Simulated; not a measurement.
# Structural relaxation of ThSiO4 (I4_1/amd) (48 atoms)

Aim: bring ThSiO4 (I4_1/amd) (48 atoms) to a nearby minimum of the energy and see what moves.

Calculated with an electronic-structure code; Kohn-Sham DFT, PBE, norm-conserving pseudopotentials, plane waves.

## Step 1: Starting point

The cell holds 48 atoms: 8 Th, 8 Si and 32 O. Its edges and angles: a = 7.148 Å, b = 7.148 Å, c = 12.618 Å, α = 90.0°, β = 90.0°, γ = 90.0°. It derives from ThSiO4 (I4_1/amd), repeated 1×1×2. ThSiO4, space group I4_1/amd, structure from the Crystallography Open Database, 1 x 1 x 2 conventional cells; every coordinate displaced by a Gaussian of 0.02 Å.

Limits known from the start: The levels lack spin–orbit coupling, which is large for the heavy elements here.

## Step 2: Single point at the start

The forces at the start show how far the geometry lies from a minimum of this functional.

The input, input.yaml:

```yaml
crystal:
  lattice:
    - [7.148, 0.0, 0.0]
    - [0.0, 7.148, 0.0]
    - [0.0, 0.0, 12.618]
  atoms:
    - { symbol: Th, position: [0.99762, 0.99814, 0.99982] }
    - { symbol: Th, position: [0.50182, 0.50605, 0.24893] }
    - { symbol: Th, position: [0.99349, 0.50262, 0.12433] }
    - { symbol: Th, position: [0.49936, 0.00092, 0.37092] }
    [... 38 atom lines left out ...]
    - { symbol: O, position: [0.32631, 0.99499, 0.5534] }
    - { symbol: O, position: [0.1711, 0.49787, 0.80063] }
    - { symbol: O, position: [0.50047, 0.67184, 0.92897] }
    - { symbol: O, position: [0.99642, 0.832, 0.6752] }
    - { symbol: O, position: [0.9989, 0.66569, 0.9461] }
    - { symbol: O, position: [0.50195, 0.8273, 0.69637] }
kpoints:
  mp_grid: { grid: [2, 2, 1] }
hamiltonian:
  xc: pbe
  pseudopotentials: { kind: nc, accuracy: standard }
scf:
  occupations: { method: fixed }
output:
  forces: true
```

On the command line:

```bash
dft run input.yaml --threads 8 --pin off --max-ram 15872MiB --backend cpu --events-out ev --progress --plain --runs-dir out
```

Elapsed: 31 s, on 8 threads of Arm Neoverse V2, shared host; peak memory 11 GiB; 4 min of CPU time.

Numbers from this run:

```
free energy            : -53158.8099 eV
free energy per atom   : -1107.4752 eV/atom
SCF cycles             : 12
r.m.s. force component : 3.708 eV/Å
longest force          : 10.31 eV/Å
Fermi energy           : 9.25 eV
```

The r.m.s. force component of 3.7 eV/Å sets the starting point.

Length of the force by element:

| element | coordination | atoms | mean length of the force (eV/Å) | spread | least | most |
| --- | --- | --- | --- | --- | --- | --- |
| O | all | 32 | 7.72 | 1.05 | 5.49 | 10.3 |
| Si | all | 8 | 2.01 | 0.653 | 1.02 | 3.11 |
| Th | all | 8 | 0.617 | 0.173 | 0.354 | 0.861 |

## Step 3: Relaxation

The atoms are relaxed in the fixed cell, aiming at the force tolerance of the input.

Edit input.yaml of step 2 so:

```diff
@@ -16 +16,4 @@
   forces: true
+relax:
+  f_tol: 0.03
+  max_steps: 60
```

Wall time 1.9 min (8 threads); peak memory 11 GiB.

Step by step:

| step | energy less that of the first step (eV) | largest force component (eV/Å) |
| --- | --- | --- |
| 1 | 0.0000 | 7.7445 |
| 2 | -11.1999 | 3.5049 |
| 3 | -15.8944 | 0.2662 |
| 4 | -16.0108 | 0.0138 |
| 5 | -16.0108 | 0.0137 |

The atoms that moved most (Å):

| atom | dx | dy | dz | length |
| --- | --- | --- | --- | --- |
| O24 | -0.018 | -0.061 | 0.184 | 0.195 |
| O12 | 0.036 | -0.028 | -0.181 | 0.186 |
| O15 | 0.050 | 0.000 | 0.179 | 0.185 |
| O33 | -0.028 | 0.047 | -0.173 | 0.181 |
| O14 | 0.004 | -0.078 | 0.163 | 0.181 |
| O10 | 0.024 | -0.059 | -0.163 | 0.175 |
| O47 | 0.018 | 0.084 | 0.150 | 0.173 |
| O13 | -0.010 | 0.044 | 0.165 | 0.171 |

The relaxation changed the energy by -334 meV/atom, and atoms moved by 0.13 Å r.m.s., 0.20 Å at most.

## Step 4: Structure statistics after relaxation

Bonds before and after, by the cutoffs listed below:

| pair | bonds before | bonds after | mean before (Å) | mean after (Å) | spread before (Å) | spread after (Å) |
| --- | --- | --- | --- | --- | --- | --- |
| O-Si | 32 | 32 | 1.512 | 1.644 | 0.018 | 0.000 |
| O-Th | 64 | 64 | 2.506 | 2.413 | 0.056 | 0.045 |

Density 6.68 g/cm³, 13.43 Å³ an atom.

g(r), total and by pair (bins of 0.2 Å):

| r (Å) | total | O-O | O-Si | O-Th | Si-Si | Si-Th | Th-Th |
| --- | --- | --- | --- | --- | --- | --- | --- |
| 1.60 | 2.70 | 0.00 | 12.15 | 0.00 | 0.00 | 0.00 | 0.00 |
| 1.80 | 0.00 | 0.00 | 0.00 | 0.00 | 0.00 | 0.00 | 0.00 |
| 2.00 | 0.00 | 0.00 | 0.00 | 0.00 | 0.00 | 0.00 | 0.00 |
| 2.20 | 0.00 | 0.00 | 0.00 | 0.00 | 0.00 | 0.00 | 0.00 |
| 2.40 | 2.43 | 0.00 | 0.00 | 10.95 | 0.00 | 0.00 | 0.00 |
| 2.60 | 0.56 | 1.25 | 0.00 | 0.00 | 0.00 | 0.00 | 0.00 |
| 2.80 | 1.37 | 3.08 | 0.00 | 0.00 | 0.00 | 0.00 | 0.00 |
| 3.00 | 1.50 | 3.39 | 0.00 | 0.00 | 0.00 | 0.00 | 0.00 |
| 3.20 | 0.35 | 0.00 | 0.00 | 0.00 | 0.00 | 6.35 | 0.00 |
| 3.40 | 1.20 | 1.35 | 2.65 | 0.00 | 0.00 | 0.00 | 0.00 |
| 3.60 | 0.54 | 1.22 | 0.00 | 0.00 | 0.00 | 0.00 | 0.00 |
| 3.80 | 1.22 | 0.55 | 4.38 | 0.00 | 0.00 | 0.00 | 0.00 |
| 4.00 | 0.93 | 0.00 | 0.00 | 0.00 | 8.35 | 8.35 | 8.35 |
| 4.20 | 0.00 | 0.00 | 0.00 | 0.00 | 0.00 | 0.00 | 0.00 |
| 4.40 | 2.22 | 1.64 | 1.72 | 5.00 | 0.00 | 0.00 | 0.00 |
| 4.60 | 1.18 | 1.14 | 0.00 | 3.00 | 0.00 | 0.00 | 0.00 |
| 4.80 | 1.44 | 1.16 | 2.85 | 1.35 | 0.00 | 0.00 | 0.00 |
| 5.00 | 0.36 | 0.19 | 0.00 | 0.00 | 0.00 | 5.05 | 0.00 |
| 5.20 | 1.30 | 1.78 | 0.00 | 2.31 | 0.00 | 0.00 | 0.00 |
| 5.40 | 1.21 | 2.17 | 1.09 | 0.00 | 0.00 | 0.00 | 0.00 |
| 5.60 | 0.23 | 0.00 | 1.05 | 0.00 | 0.00 | 0.00 | 0.00 |
| 5.80 | 0.21 | 0.47 | 0.00 | 0.00 | 0.00 | 0.00 | 0.00 |
| 6.00 | 2.60 | 1.81 | 3.56 | 0.87 | 10.90 | 3.65 | 10.90 |
| 6.20 | 0.74 | 0.42 | 0.00 | 2.51 | 0.00 | 0.00 | 0.00 |
| 6.40 | 1.05 | 1.38 | 1.58 | 0.00 | 1.60 | 0.00 | 1.60 |
| 6.60 | 0.33 | 0.74 | 0.00 | 0.00 | 0.00 | 0.00 | 0.00 |
| 6.80 | 1.07 | 1.37 | 0.68 | 1.40 | 0.00 | 0.00 | 0.00 |
| 7.00 | 0.59 | 0.33 | 2.00 | 0.00 | 0.00 | 0.00 | 0.00 |

Bonds by pair of elements; cutoffs follow the first minimum of g(r), held within bounds set by covalent radii, and pairs that aren't listed don't count as bonded:

| pair A-B | cutoff (Å) | bonds | mean length (Å) | spread (Å) | shortest (Å) | B about A | A about B |
| --- | --- | --- | --- | --- | --- | --- | --- |
| O-Si | 2.02 | 32 | 1.64 | 0 | 1.64 | 1 | 4 |
| O-Th | 3.18 | 64 | 2.41 | 0.045 | 2.37 | 2 | 8 |

How many atoms have how many bonded neighbours:

| element | mean | 3 | 4 | 8 |
| --- | --- | --- | --- | --- |
| O | 3 | 32 | 0 | 0 |
| Si | 4 | 0 | 8 | 0 |
| Th | 8 | 0 | 0 | 8 |

Bond angles (no mean is given where the spread exceeds 20°):

| angle | count | mean (°) | spread (°) |
| --- | --- | --- | --- |
| O-Th-O | 224 | - | - |
| Si-O-Th | 64 | - | - |
| O-Si-O | 48 | 110 | 6.2 |
| Th-O-Th | 32 | 108 | 0 |

Oxygen atoms by the number of network formers (Si, P, Ge, B, Al, As, Ga) bound to them:

| network formers bound to O | O atoms | per cent |
| --- | --- | --- |
| 0 | 0 | 0 |
| 1 | 32 | 100 |

Network units: each former by its oxygen neighbours and how many of them bridge to another former:

| former | O neighbours | bridging O | atoms |
| --- | --- | --- | --- |
| Si | 4 | 0 | 8 |

By these cutoffs all O atoms have 3, all Si atoms have 4 and all Th atoms have 8 bonded neighbours. Counting bonds to Si alone, not to Th, 0 % of the oxygens join two of these atoms and 100 % one. The commonest Si unit has 4 oxygens, 0 of them shared with other formers (8 of 8 atoms).

## Step 5: Single point at the relaxed geometry

One more single point at the end of the walk gives the fuller output and checks the residual forces.

The input, input.yaml:

```yaml
crystal:
  lattice:
    - [7.148, 0.0, 0.0]
    - [0.0, 7.148, 0.0]
    - [0.0, 0.0, 12.618]
  atoms:
    - { symbol: Th, position: [0.99696, 0.00025, 0.99993] }
    - { symbol: Th, position: [0.50182, 0.4995, 0.24994] }
    - { symbol: Th, position: [0.00185, 0.50025, 0.12493] }
    - { symbol: Th, position: [0.49679, 0.99955, 0.37496] }
    [... 38 atom lines left out ...]
    - { symbol: O, position: [0.31991, 0.99963, 0.54187] }
    - { symbol: O, position: [0.17886, 0.50028, 0.79187] }
    - { symbol: O, position: [0.50164, 0.67673, 0.91691] }
    - { symbol: O, position: [0.99725, 0.82311, 0.66685] }
    - { symbol: O, position: [0.00146, 0.67741, 0.95801] }
    - { symbol: O, position: [0.49738, 0.82242, 0.70801] }
kpoints:
  mp_grid: { grid: [2, 2, 1] }
hamiltonian:
  xc: pbe
  pseudopotentials: { kind: nc, accuracy: standard }
scf:
  occupations: { method: fixed }
output:
  forces: true
  stress: true
  populations: true
  dos:
    method: { smearing: { sigma: 0.08 } }
    de: 0.1
    projected: { site_lists: { O: [O], Si: [Si], Th: [Th] } }
  eigenvalues: true
  write_density: true
  write_potential: true
  volumetric_format: npy
```

It took 56 s on 8 threads; peak memory 11 GiB.

Numbers from this run:

```yaml
free_energy: -53174.8206 eV
free_energy_per_atom: -1107.8088 eV/atom
scf_cycles: 12
pressure: 3.21 GPa
r_m_s_force_component: 0.00502 eV/Å
longest_force: 0.01524 eV/Å
fermi_energy: 8.954 eV
spacing_of_highest_filled_and_lowest_empty_level: 5.036 eV
spilling_of_the_projection: 0.00535
```

Löwdin charges by element (they lack the spilled electrons, 0.045 e an atom on average):

| element | coordination | atoms | mean charge (e) | spread | least | most |
| --- | --- | --- | --- | --- | --- | --- |
| O | all | 32 | -0.675 | 1.0e-4 | -0.675 | -0.675 |
| Si | all | 8 | 1.71 | 0 | 1.71 | 1.71 |
| Th | all | 8 | 1.26 | 1.0e-4 | 1.26 | 1.26 |

States in the cell by windows of 1 eV, zero at the Fermi level; the larger projections on atomic orbitals stand beside the total:

| from (eV) | to (eV) | total | O p | Th d |
| --- | --- | --- | --- | --- |
| -10 | -7 | 0.0 | 0.0 | 0.0 |
| -7 | -6 | 5.6 | 3.6 | 0.6 |
| -6 | -5 | 10.0 | 6.3 | 0.3 |
| -5 | -4 | 17.4 | 12.1 | 2.0 |
| -4 | -3 | 29.2 | 21.2 | 1.9 |
| -3 | -2 | 33.0 | 26.4 | 3.4 |
| -2 | -1 | 53.5 | 46.5 | 2.3 |
| -1 | 0 | 41.4 | 38.1 | 0.6 |
| 0 | 1 | 1.9 | 1.8 | 0.0 |
| 1 | 4 | 0.0 | 0.0 | 0.0 |
| 4 | 5 | 0.1 | 0.0 | 0.0 |

The curve was stored every 0.10 eV, coarse against its broadening of 0.08 eV, so these counts are rough.

With fixed occupations the program's Fermi level is the highest filled level; weight inside the gap is the broadening of levels at its edges.

Between -26 and -10 eV lie 112 more states.

The stored curve holds about 304 of the 400 electrons; the rest, give or take the few that broadening carries across the Fermi level, lie in deeper levels below its range.

The levels nearest the highest filled one (over half full), pooled over k-points and spins:

| level less the highest filled one (eV) | occupation |
| --- | --- |
| -0.0661 | 2 |
| -0.0579 | 2 |
| -4.0e-4 | 2 |
| -3.0e-4 | 2 |
| -2.0e-4 | 2 |
| 0 | 2 |
| 5.04 | 0 |
| 5.06 | 0 |
| 5.06 | 0 |
| 5.14 | 0 |
| 5.14 | 0 |
| 5.14 | 0 |

Mean Löwdin charges: O -0.68, Si +1.71, Th +1.26 e (they miss 0.53 % of the electrons, so they add up to more than the cell's charge).

## Step 6: Summary of results

| Property | Result |
| --- | --- |
| energy change in the relaxation | -333.6 meV/atom |
| r.m.s. displacement | 0.13 Å |
| largest displacement | 0.195 Å |
| free energy per atom | -1107.8088 eV/atom |
| density | 6.679 g/cm³ |
| pressure | 3.21 GPa |
| r.m.s. force component | 0.00502 eV/Å |
| gap (highest filled to lowest empty level) | 5.036 eV |
| wall time of the 3 DFT runs | 3.4 min |

What this shows: Relaxation lowers the energy by 334 meV/atom and moves atoms by 0.13 Å r.m.s.; the r.m.s. force component goes from 3.7 to 0.0050 eV/Å. By the final cutoffs no bond was broken or made. From the first step to the last the energy fell by 16.011 eV, and the largest move was 0.20 Å (O24). The O-Si bonds change most in mean length: from 1.512 Å (spread 0.018) to 1.644 Å (spread 0.000). Counting bonds as in the table, all O atoms have 3, all Si atoms have 4 and all Th atoms have 8 bonded neighbours. Counting bonds to Si alone, not to Th, 0 % of the oxygens join two of these atoms and 100 % one. Filled and empty levels are parted by 5.04 eV on the run's k-points; the mesh holds the band edges only if they fold onto it, so the gap at this level can be narrower or closed.

Caveats: Forces of over 1 eV/Å at the start, largest on O, show that the listed positions lie far from a minimum at this level. The pressure of 3.2 GPa shows the cell to be compressed for this functional.

[Logs are printed without paths, hosts, clocks, repeated set-up lines and the standing remarks that a program may print on its own settings, such as how far it seeks lower states.]

[Hosts, paths, dates, database ids (printed as entryN), source tags and the programs' standing remarks are cut or masked in the printed files.]
